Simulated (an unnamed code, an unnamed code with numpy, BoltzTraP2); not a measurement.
# CdTe: Seebeck coefficient, 600 K against p-type doping, fitted and tested on a withheld row

System: CdTe, 2 Cd and 2 Te in the cell, space group P6_3mc. Cell as run: a = 4.524, b = 4.524, c = 7.427 Å, angles 90.0, 90.0, 120.0°, 4 atoms. From the study “CdTe: band edges, effective masses and transport”.

Method: DFT LDA, scalar-relativistic, plane waves, PAW (unnamed code). Settings shared by all rows: cutoff 420 eV. Semilocal functionals usually give gaps that are too small, and light masses that are too light along with them. Spin–orbit coupling is left out, which can shift and split bands of the heavier elements.

Boltzmann transport in rigid bands with a constant relaxation time, without phonon drag. Mean of the diagonal.

Computed values, one withheld:

| p-type doping (cm⁻³) | Seebeck coefficient, 600 K (μV/K) |
| --- | --- |
| 1.000e17 | 354.8 |
| 1.000e18 | 615.6 |
| 3.000e18 | 527.6 |
| 1.000e19 | ? |
| 3.000e19 | 332.8 |
| 1.000e20 | 236.2 |
| 3.000e20 | 158.9 |
| 1.000e21 | 90.7 |

What Seebeck coefficient, 600 K should the row at p-type doping = 1.000e19 cm⁻³ hold? Fit a suitable law to the other rows.

**Law.** For a non-degenerate semiconductor the Seebeck coefficient moves by (k/e) ln 10 = 198 μV/K for each decade of carriers, a straight line in log10 n. Only rows with |S| over 200 μV/K (a picked bound, near the onset of degeneracy) and past any maximum of |S| are used. In symbols, S = c0 + c1 log10 n, with Seebeck coefficient, 600 K in μV/K.

**Fit.** Least squares on 3 rows: the means are 19.318 for log10 n and 365.533 for the value; the sums about the means are Sxx = 1.19769 and Sxy = -229.708. So c1 = Sxy/Sxx = -191.793 and c0 = 365.533 − c1 × 19.318 = 4070.59.

| p-type doping (cm⁻³) | log10 n | computed | fit | computed − fit |
| --- | --- | --- | --- | --- |
| 3.000e18 | 18.477 | 527.6 | 526.83 | 0.77 |
| 3.000e19 | 19.477 | 332.8 | 335.04 | -2.24 |
| 1.000e20 | 20 | 236.2 | 234.73 | 1.47 |

The slope is -192 μV/K a decade, 97 % of the non-degenerate 198.

**Prediction.** At p-type doping = 1.000e19 cm⁻³, log10 n = 19, so the law predicts 426.52 μV/K. The computed value is 425.3 μV/K, 1.22 below the prediction (0.3 % of it). The row lies between fitted rows, so this is an interpolation.

Measured cost of this study's runs, whether or not they are used above (unnamed code, LDA, CdTe, 4 atoms, cutoff 420 eV), all on 2 threads of Arm Neoverse N1, shared host:

| run | k-mesh | dense mesh | runs | wall time |
| --- | --- | --- | --- | --- |
| SCF | 6×6×4 | – | 1 | 9.4 s |
| cell relaxation | 9×9×6 | – | 2 | 78 s to 2.4 min each |
| SCF | 9×9×6 | – | 1 | 75 s |
| SCF, dense-mesh levels and bands, from a saved state | 9×9×6 | 18×18×8 | 1 | 2.1 min |
| SCF and states at listed k-points, from a saved state | 9×9×6 | – | 1 | 70 s |

[Hosts, paths, dates, database ids (printed as entryN), source tags and the programs' standing remarks are cut or masked in the printed files.]
